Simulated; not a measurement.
# Angle-resolved view of bilayer YBrO, part 2 of 4

How far below the vacuum do the levels of bilayer YBrO lie, and where along the normal do they sit?

DFT, r2SCAN, plane-wave PAW, default files, scalar-relativistic (the session's first sound run).

So far, ionisation potential, upper face (eV): step 3 (relaxing the atoms) 7.66.

## Step 4: Bands by layer

The main run: bands along the zone's path, each state's share in the top and middle regions, the DOS and the planar potential.

Input file input.yaml:

```yaml
crystal:
  lattice:
    - [3.8326794257, 0.0, 0.0]
    - [-1.9163397129, 3.3191977472, 0.0]
    - [0.0, 0.0, 31.7173756959]
  atoms:
    - { symbol: Br, position: [0.3333333333, 0.6666666667, 0.7609270682] }
    - { symbol: "Y", position: [0.0, 0.0, 0.7004638139] }
    - { symbol: O, position: [0.6666666667, 0.3333333333, 0.6826616234] }
    - { symbol: O, position: [0.0, 0.0, 0.6291453948] }
    - { symbol: "Y", position: [0.6666666667, 0.3333333333, 0.611351814] }
    - { symbol: Br, position: [0.3333333333, 0.6666666667, 0.5510072236] }
    - { symbol: Br, position: [0.6666666667, 0.3333333333, 0.4489927764] }
    - { symbol: "Y", position: [0.3333333333, 0.6666666667, 0.388648186] }
    - { symbol: O, position: [0.0, 0.0, 0.3708546052] }
    - { symbol: O, position: [0.3333333333, 0.6666666667, 0.3173383766] }
    - { symbol: "Y", position: [0.0, 0.0, 0.2995361861] }
    - { symbol: Br, position: [0.6666666667, 0.3333333333, 0.2390729318] }
kpoints:
  mp_grid: { grid: [12, 12, 1] }
scf:
  occupations: { method: fermi_dirac, width: 0.02 }
  n_extra_bands: 14
hamiltonian:
  xc: r2scan
  pseudopotentials: { kind: paw }
output:
  forces: true
  write_potential: true
  volumetric_format: []
  efg: { contact_densities: true }
  dos:
    projected: true
    de: 0.05
    e_range: [-30, 12]
    method: { smearing: { sigma: 0.12, scheme: gaussian } }
  eigenstates:
    kpoints:
      - [0.33333333, 0.33333333, 0.0]
      - [0.3125, 0.3125, 0.0]
      - [0.29166667, 0.29166667, 0.0]
      - [0.27083333, 0.27083333, 0.0]
      - [0.25, 0.25, 0.0]
      - [0.22916667, 0.22916667, 0.0]
      # [... 30 more points ...]
      - [0.375, 0.25, 0.0]
      - [0.35416667, 0.29166667, 0.0]
    e_range: [-8.0, 6.0]
    unfold:
      supercell_matrix: [[1, 0, 0], [0, 1, 0], [0, 0, 1]]
      layers:
        axis: 3
        edges: [0.112959, 0.344097, 0.394975, 0.605025, 0.655902, 0.88704]
```

Command:

```sh
dft run input.yaml --threads 4 --pin off --max-ram 8192MiB --backend cpu --events-out ev --progress --plain --runs-dir out
```

Numbers of over 12 decimals in the logs are rounded to 6 here.

The log of the run:

```text
[...]
Crystal: 12 atoms, lattice volume = 403.490 Å³
Basis set: ecut = 500 eV, 10129 PW (Γ), exchange–correlation on 120×120×960 points (64 copies of the dense FFT grid, shifted against one another)
Bands: 62, of which v1, the nominal top of the filled ones, is band 48 counted from 1 (47 counted from 0)
Symmetry: 12 space group operations
[...]
k-points: 19 of 144
[...]
SCF iter   1: F=—  HF=-28912.687492 eV  |F-HF|=—  |Δ(HF+E_count)|=         —  Δρ=5.52e-3  dr2=1.84e-1  dr2_τ=3.13e-1  ethr=1.77e-3  ⟨swp⟩=8.4  Hψ=5993  notcnv=0  defer=20
[...]
SCF iter   8: F=-28912.910670 eV  HF=-28912.910670 eV  |F-HF|=2.84e-8  |Δ(HF+E_count)|=   4.91e-8  Δρ=4.13e-6  dr2=7.72e-8  dr2_τ=7.24e-9  ethr=1.04e-10  ⟨swp⟩=20.4  Hψ=11346  notcnv=0
SCF 1 converged in 8 iterations: F = -28912.910670 eV  dr2 = 7.72e-8
[...]
SCF converged after 8 iterations
Free energy (F): -28912.910670 eV
[...]
Internal energy: -28912.910670 eV  (E = F + TS)
E sigma→0 (E₀):  -28912.910670 eV
Fermi energy:    2.598450 eV
[...]
--- Forces (eV/Å), atoms counted from 1 ---
  atom   1  Br    -0.00000000    -0.00000000     0.03301319
  atom   2  Y      0.00000000     0.00000000     0.02331350
  atom   3  O     -0.00000000    -0.00000000     0.00304007
  atom   4  O      0.00000000     0.00000000     0.00169810
  atom   5  Y     -0.00000000    -0.00000000     0.00700588
  atom   6  Br     0.00000000     0.00000000    -0.00040555
  atom   7  Br    -0.00000000    -0.00000000     0.00040555
  atom   8  Y      0.00000000     0.00000000    -0.00700588
  atom   9  O     -0.00000000    -0.00000000    -0.00169810
  atom  10  O      0.00000000     0.00000000    -0.00304007
  atom  11  Y     -0.00000000    -0.00000000    -0.02331350
  atom  12  Br     0.00000000     0.00000000    -0.03301319
  max |Σ_I F_I| component: 3.24e-17 eV/Å
[...]
atom   1  Br V_zz =    +5.535327   η = 0.0000   by run symmetry: allowed
            electrostatic potential = -4903.911284 V   contact ρ = 292997.318022 e/Å³
  atom   2  Y  V_zz =    -0.130470   η = 0.0000   by run symmetry: allowed
            electrostatic potential = -5707.231791 V   contact ρ = 443558.441183 e/Å³
  atom   3  O  V_zz =    -1.897002   η = 0.0000   by run symmetry: allowed
            electrostatic potential = -617.832072 V   contact ρ = 2151.608572 e/Å³
  atom   4  O  V_zz =    -1.885248   η = 0.0000   by run symmetry: allowed
            electrostatic potential = -617.833032 V   contact ρ = 2151.610181 e/Å³
  atom   5  Y  V_zz =    -0.076508   η = 0.0000   by run symmetry: allowed
            electrostatic potential = -5707.234844 V   contact ρ = 443558.459819 e/Å³
  atom   6  Br V_zz =    +5.169759   η = 0.0000   by run symmetry: allowed
            electrostatic potential = -4903.895799 V   contact ρ = 292997.806109 e/Å³
  atom   7  Br V_zz =    +5.169759   η = 0.0000   by run symmetry: allowed
            electrostatic potential = -4903.895799 V   contact ρ = 292997.806109 e/Å³
  atom   8  Y  V_zz =    -0.076508   η = 0.0000   by run symmetry: allowed
            electrostatic potential = -5707.234844 V   contact ρ = 443558.459819 e/Å³
  atom   9  O  V_zz =    -1.885248   η = 0.0000   by run symmetry: allowed
            electrostatic potential = -617.833032 V   contact ρ = 2151.610181 e/Å³
  atom  10  O  V_zz =    -1.897002   η = 0.0000   by run symmetry: allowed
            electrostatic potential = -617.832072 V   contact ρ = 2151.608572 e/Å³
  atom  11  Y  V_zz =    -0.130470   η = 0.0000   by run symmetry: allowed
            electrostatic potential = -5707.231791 V   contact ρ = 443558.441183 e/Å³
  atom  12  Br V_zz =    +5.535327   η = 0.0000   by run symmetry: allowed
            electrostatic potential = -4903.911284 V   contact ρ = 292997.318022 e/Å³
--- Band table (eV; the first three rows and the last of 19) ---
  k-point 0: bands = [... 44 lower, 0.5070, 0.5070, 0.5347, 0.5347, 5.2592, 5.3745, 6.2156, 6.2156, ... 10 higher]
  k-point 1: bands = [... 44 lower, 0.4485, 0.4619, 0.4716, 0.5003, 5.3637, 5.4376, 6.1046, 6.1244, ... 10 higher]
  k-point 2: bands = [... 44 lower, 0.2893, 0.3329, 0.3365, 0.3849, 5.5389, 5.5713, 6.0815, 6.1333, ... 10 higher]
  k-point 18: bands = [... 44 lower, -0.5805, -0.5390, -0.3520, -0.3520, 4.6611, 4.6611, 6.1888, 6.1888, ... 10 higher]
```

Run time: 53 s. Hardware: 4 threads of Arm Neoverse V1, shared host; peak memory 2 GiB; 3.5 min of CPU time.

This step gave:

* free energy: -28912.9107 eV
* Fermi energy: 2.598 eV

A(k,E), total over k along the path and E. Zero: valence-band maximum.

Ten even steps from '_' (0.1 eV⁻¹) to '@' (11.8 eV⁻¹), each cell a mean:
```
::::::--==========++++++++++++++++==----------------::::::::
........::::::----==++++**++++==--------::::::::::::::......
............::::------------------::::::....__________......
________..::......::::::::::::::::......::::::::....________
....::..__________________________________________....::....
____________________________________________________________
____________________________________________________________
____________________________________________________________
____________________________________________________________
____________________________________________________________
____________________________________________________________
__________________..::--==--::....__________________________
______....::==++**##%%%%####%%##****++==--::..........______
++**##%%%%%%##++++++--::..::::==++++++**%%%%%%@@%%%%##****++
@@@@%%**++++====--::::::::::::::--========++++++++**##%%@@@@
******++====++++==--::::::::::--==++++==============++++****
--====++****++======++********++====++**%%%%%%%%%%##**++==--
**++++====++++++******************++==--::........::::==++**
____________........__________..........::::::::::::::..____
____________________________________________________________
____________________________________________________________
____________________________________________________________
```
Columns: k along the path (Å⁻¹) from 0 to 2.59; rows upwards: E (eV) from -5.64 to 6.78.

A(k,E), top over k along the path and E. Zero: valence-band maximum.

Ten even steps from '0' (0.03 eV⁻¹) to '9' (3.29 eV⁻¹), each cell a mean:
```
222333334545554454333333322222
111112233345554433322222221111
111111122233333222211100000111
000011111122222211111111110000
111100000000000000000000001111
000000000000000000000000000000
000000000000000000000000000000
000000000000000000000000000000
000000000000000000000000000000
000000000000000000000000000000
000000000000000000000000000000
000000000123332110000000000000
000012355676667665432111110000
456777655532112454567788876554
997654442222222223444455567899
555444444322222334443333344455
234455443455665444567777766433
554444455555555554321111112345
000000000000000011111222221100
000000000000000000000000000000
000000000000000000000000000000
000000000000000000000000000000
```
Columns: k along the path (Å⁻¹) from 0 to 2.59; rows upwards: E (eV) from -5.64 to 6.78.

A(k,E), middle over k along the path and E. Zero: valence-band maximum.

Ten even steps from '_' (0.02 eV⁻¹) to '@' (4.33 eV⁻¹), each cell a mean:
```
::::::::::::::::------======--------::::::::::::::::::::::::
______........::::::--======----::::::::..............______
____________........::::::::::::........____________________
____________________________________________________________
____________________________________________________________
____________________________________________________________
____________________________________________________________
____________________________________________________________
____________________________________________________________
____________________________________________________________
____________________________________________________________
________________....::--====--::..__________________________
______....::==**##%%@@@@@@@@@@@@%%##++==--::........________
====++##%%%%##++++++--::....::==++++++**##%%%%%%%%##**++====
####**++==--====--::..........::::====--::------==++**######
**++====------::::::............::::------::::::::----==++**
::::--------::......::::::::::......::--==============--::::
::::::............::::::....::::..........__............::::
____________________________________________........________
____________________________________________________________
____________________________________________________________
____________________________________________________________
```
Columns: k along the path (Å⁻¹) from 0 to 2.59; rows upwards: E (eV) from -5.64 to 6.78.

Peaks of A(k,E) at the labelled points: for each region the eleven nearest the zero at most, each over 6 % of that point's highest, and the highest may be left out; weight and spread sum the levels within three half widths or 0.3 eV, so near peaks share levels. Peaks of the spectral function, the first 40 of 70 rows:

```csv
point,weight on,E (eV),A (1/eV),weight near the peak,rms spread of levels (eV)
K,total,-3.02,12.25,6,0.044
K,total,-2.16,9.828,6,0.195
K,total,-1.5,13.09,12,0.227
K,total,-1.16,11.97,12,0.229
K,total,4.12,4.365,2,0
K,total,5.66,4.497,2,0
K,top,-3.02,3.025,1.48,0.044
K,top,-2.16,2.406,1.034,0.076
K,top,-1.5,4.418,3.047,0.18
K,top,-1.14,2.882,3.486,0.236
K,top,4.12,1.089,0.499,0
K,top,5.66,1.122,0.5,0
K,middle,-3.06,1.853,0.83,0.029
K,middle,-2.16,2.969,2.548,0.206
K,middle,-1.76,3.706,3.354,0.305
K,middle,-1.3,4.089,2.888,0.161
K,middle,4.12,0.485,0.215,0
K,middle,5.66,0.804,0.348,0
K,middle,6.66,1.493,1.113,0.19
Γ,total,-3.08,13.36,6,0.02
Γ,total,-2.52,11.95,6,0.096
Γ,total,-1.68,3.162,2,0.214
Γ,total,-1.24,3.05,2,0.214
Γ,total,-0.06,16.69,9,0.084
Γ,total,4.78,4.151,2,0.058
Γ,total,5.7,11.45,6,0.071
Γ,total,6.34,10.24,6,0.138
Γ,top,-3.08,3.283,1.468,0.019
Γ,top,-2.52,2.989,1.516,0.099
Γ,top,-1.68,0.821,0.542,0.214
Γ,top,-1.24,0.831,0.542,0.214
Γ,top,-0.04,4.365,2.178,0.071
Γ,top,4.8,1.055,0.509,0.058
Γ,top,5.7,2.822,1.473,0.071
Γ,top,6.34,2.596,1.59,0.147
Γ,middle,-3.1,1.361,0.59,0.027
Γ,middle,-2.54,1.655,0.899,0.121
Γ,middle,-1.66,0.886,0.673,0.212
Γ,middle,-1.24,1.065,0.673,0.212
Γ,middle,-0.08,7.296,4.07,0.081
```

The DOS has structure finer than the step of the table below, so its rows give means over 1 eV, whole bins alone (the curve runs from -23.8 to 6.34 eV). Peaks (eV: height): total -21.1: 53.5, -13.4: 24.3, -2.7: 22.9, -1.1: 23.2; Br 4p -2.4: 5.69, -0.8: 14.8; O 2p -2.8: 14.0, -1.1: 7.06; Y 4d -16.5: 1.72, -2.8: 3.91, 5.0: 4.41, 5.7: 11.7; Y 5s -16.6: 0.529, -13.5: 0.949, -2.5: 0.484, 5.0: 0.531.

The DOS by E, zero at the valence-band maximum; means over each step; 7 of 9 lines; values in states/eV/cell:

```csv
E (eV),total,Br 4p,O 2p,Y 4d,Y 5s,Y 5p,Br 4s
-23,0,0,0,0,0,0,0
-22,6.90,0.0324,0.0481,0.148,0.114,0,0.0172
-21,17.1,0.0529,0.269,0.0738,0.0361,0,0.0268
-20,0,0,0,0,0,0,0
-19,0,0,0,0,0,0,0
-18,0,0,0,0,1.1e-6,0,0
-17,5.13,0.00196,0.00265,0.423,0.260,0.696,0.00604
-16,2.87,5.2e-4,0.00103,0.270,0.0655,0.487,0.00212
-15,0,0,0,0,0,0,0
-14,2.18,0.00513,0.00167,0.0987,0.158,0.0253,1.87
-13,5.82,0.0111,0.00225,0.398,0.177,0.0592,5.15
-12,0,0,0,0,0,0,0
-11,0,0,0,0,0,0,0
-10,0,0,0,0,0,0,0
-9,0,0,0,0,0,0,0
-8,0,0,0,0,0,0,0
-7,0,0,0,0,0,0,0
-6,0,0,0,0,0,0,0
-5,0,0,0,0,0,0,0
-4,1.29,0.177,0.727,0.271,0.0939,0.00957,0.00783
-3,13.3,1.98,8.22,2.41,0.332,0.194,0.0723
-2,11.3,4.82,4.71,1.30,0.255,0.0779,0.0503
-1,18.2,11.5,5.34,0.964,0.105,0.108,0.0641
0,3.87,2.98,0.701,0.132,0.00656,0.0173,0.00311
1,0,0,0,0,0,0,0
2,0,0,0,0,0,0,0
3,0,0,0,0,0,0,0
4,0.757,0.0270,0.0864,0.621,0.00180,9.4e-4,9.1e-4
5,3.48,0.102,0.460,2.42,0.200,0.00713,0.00910
```

Simulated valence spectra by photon energy, shown to 13 eV, since a deeper line would dwarf them at some energies; the 100 % can be that line's tail at the edge; this run's widths, added to any smearing of the DOS itself: Gaussian 0.15 eV, Lorentzian 0.05 eV plus 0.05 an eV of depth. The intensity by binding energy, zero at the valence-band maximum; values in % of the maximum within 13 eV:

```csv
binding energy (eV),21.2 eV,100 eV,1486.7 eV,5414.7 eV,8047.8 eV
-1,0.722,0.646,0.879,0.951,0.903
0,16.3,7.30,18.3,18.4,16.4
1,99.1,69.2,98.7,97.8,88.0
2,50.1,48.1,42.9,41.0,37.3
3,43.1,72.1,21.0,16.6,15.3
4,3.82,5.74,2.61,2.52,2.46
5,0.694,1.07,0.899,1.08,1.11
6,0.331,0.583,0.758,1.02,1.09
7,0.198,0.441,0.786,1.15,1.25
8,0.133,0.411,0.908,1.40,1.57
9,0.0955,0.452,1.14,1.87,2.13
10,0.0722,0.579,1.58,2.75,3.21
11,0.0565,0.900,2.55,4.82,5.77
12,-,1.99,5.84,12.1,15.0
```

Maxima picked by a test of local sharpness, so broad peaks and shoulders can be missing; peaks within 0.45 eV of a curve's cut are left out. Valence peaks, by row:

```csv
photon energy (eV),binding energy (eV),height (% of the maximum within 13 eV),main shell,its share (%)
21.2,2.686,65.07,O 2p,50.91
21.2,0.9862,100,Br 4p,74.96
100,21.19,14.89,Y 4p,69.56
100,16.59,35.49,O 2s,97.51
100,13.39,21.75,Br 4s,93.27
100,2.736,100,O 2p,95.65
100,1.086,71.24,O 2p,82.78
1487,21.09,175.7,Y 4p,98.19
1487,16.59,36.04,O 2s,83.08
1487,13.39,67.25,Br 4s,94.51
1487,2.336,43.1,Br 4p,79.01
1487,2.036,43.59,Br 4p,82.78
1487,0.9362,99.89,Br 4p,93.34
1487,0.7862,100,Br 4p,94.33
5415,21.09,215.3,Y 4p,98.49
5415,16.59,32.67,O 2s,75.7
5415,13.39,154.1,Br 4s,97.6
5415,2.286,41.07,Br 4p,85.45
5415,2.036,41.72,Br 4p,87.93
5415,0.7862,100,Br 4p,96.22
8048,21.09,202.6,Y 4p,98.35
8048,16.59,31.27,O 2s,73.07
8048,13.39,194.6,Br 4s,98.07
8048,2.336,37.6,Br 4p,82.55
8048,2.036,37.95,Br 4p,86.27
8048,0.7862,89.82,Br 4p,95.63
```

The planar mean, electrostatic potential oscillates, so the rows of the table below give means over windows of 2.51 Å about each position, cut where the curve ends. Its maxima inside the range that stand out by 2 % of the span (Å: eV): 8.5: 0.508, 11.0: 3.06, 13.3: 0.447, 15.9: 7.23, 18.4: 0.447, 20.7: 3.06, 23.3: 0.508. Its minima: 7.7: -6.44, 9.8: -11.4, 12.0: -11.4, 14.1: -6.44, 17.6: -6.44, 19.7: -11.4, 21.9: -11.4, 24.1: -6.44.

From the valence-band maximum. Planar mean, electrostatic potential against z; means over each step:

z (Å), planar mean, electrostatic potential (eV) and a bar from the least value:
```
     1.25        7.7 ##############################
     3.76        7.7 ##############################
     6.27        4.5 #######################
     8.79       -5.7 
    11.29       -4.5 ###
    13.80       -3.0 ######
    16.31        3.2 ####################
    18.82       -5.8 
    21.33       -4.5 ###
    23.84       -2.2 ########
    26.35        7.4 #############################
    28.86        7.7 ##############################
    31.37        7.7 ##############################
```

(Part 2 of 4 ends here.)

[Logs are printed without paths, hosts, clocks, repeated set-up lines and the standing remarks that a program may print on its own settings, such as how far it seeks lower states.]

[Hosts, paths, dates, database ids (printed as entryN), source tags and the programs' standing remarks are cut or masked in the printed files.]

[Maps of the electrostatic potential energy from the program leave out the sawtooth potential of an applied field or a dipole correction, so their vacuum need not be flat; work functions include it.]
